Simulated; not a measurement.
# Direct or indirect: BeI2 sheet (P-3m1)

```
CELL_PARAMETERS angstrom
3.84818 0.00000 0.00000
-1.92409 3.33262 0.00000
0.00000 0.00000 18.03000
ATOMIC_POSITIONS crystal
I 0.00000 0.00000 0.58393
I 0.66667 0.33333 0.41607
Be 0.33333 0.66667 0.50000
```

Method: PBE, independent particles, without spin-orbit coupling, line width 0.1 eV (Gaussian). The band structure gives a fundamental gap of 2.51 eV. The spectrum of vertical transitions near the edge:

| E (eV) | absorbance (%), E ∥ xy |
| --- | --- |
| 2.04 | 0.00 |
| 2.16 | 0.00 |
| 2.28 | 0.00 |
| 2.40 | 0.00 |
| 2.52 | 0.00 |
| 2.64 | 0.00 |
| 2.76 | 0.00 |
| 2.88 | 0.01 |
| 3.00 | 0.12 |
| 3.12 | 0.42 |
| 3.24 | 0.71 |
| 3.36 | 0.99 |
| 3.48 | 1.49 |
| 3.60 | 1.94 |
| 3.72 | 2.12 |
| 3.84 | 2.20 |
| 3.96 | 2.39 |
| 4.08 | 3.68 |
| 4.20 | 5.38 |
| 4.32 | 8.13 |
| 4.44 | 10.74 |

Is the gap direct or indirect, and about where do vertical transitions set in?

Indirect, by the band path, whose least direct gap is 2.99 eV. The curves fit this: they stay near zero above 2.51 eV and rise only from about 3.0 eV, though a forbidden direct transition would look alike. Lines are broadened by 0.1 eV, which spreads the edge, and phonons, which would give weak absorption from the fundamental gap up, are left out.

Note: cells built here by substitution need not match a known phase.

Run times and hardware (PBE, BeI2, 3 atoms, k-mesh 8×8×1, cutoff 420 eV), all on 4 threads of Arm Neoverse V2, shared host:

| run | dense mesh | wall time |
| --- | --- | --- |
| cell relaxation | – | 10 s |
| SCF and bands | – | 3.5 s |
| SCF and optical response | 15×15×1 | 33 s |

[Logs are printed without paths, hosts, clocks, repeated set-up lines and the standing remarks that a program may print on its own settings, such as how far it seeks lower states.]
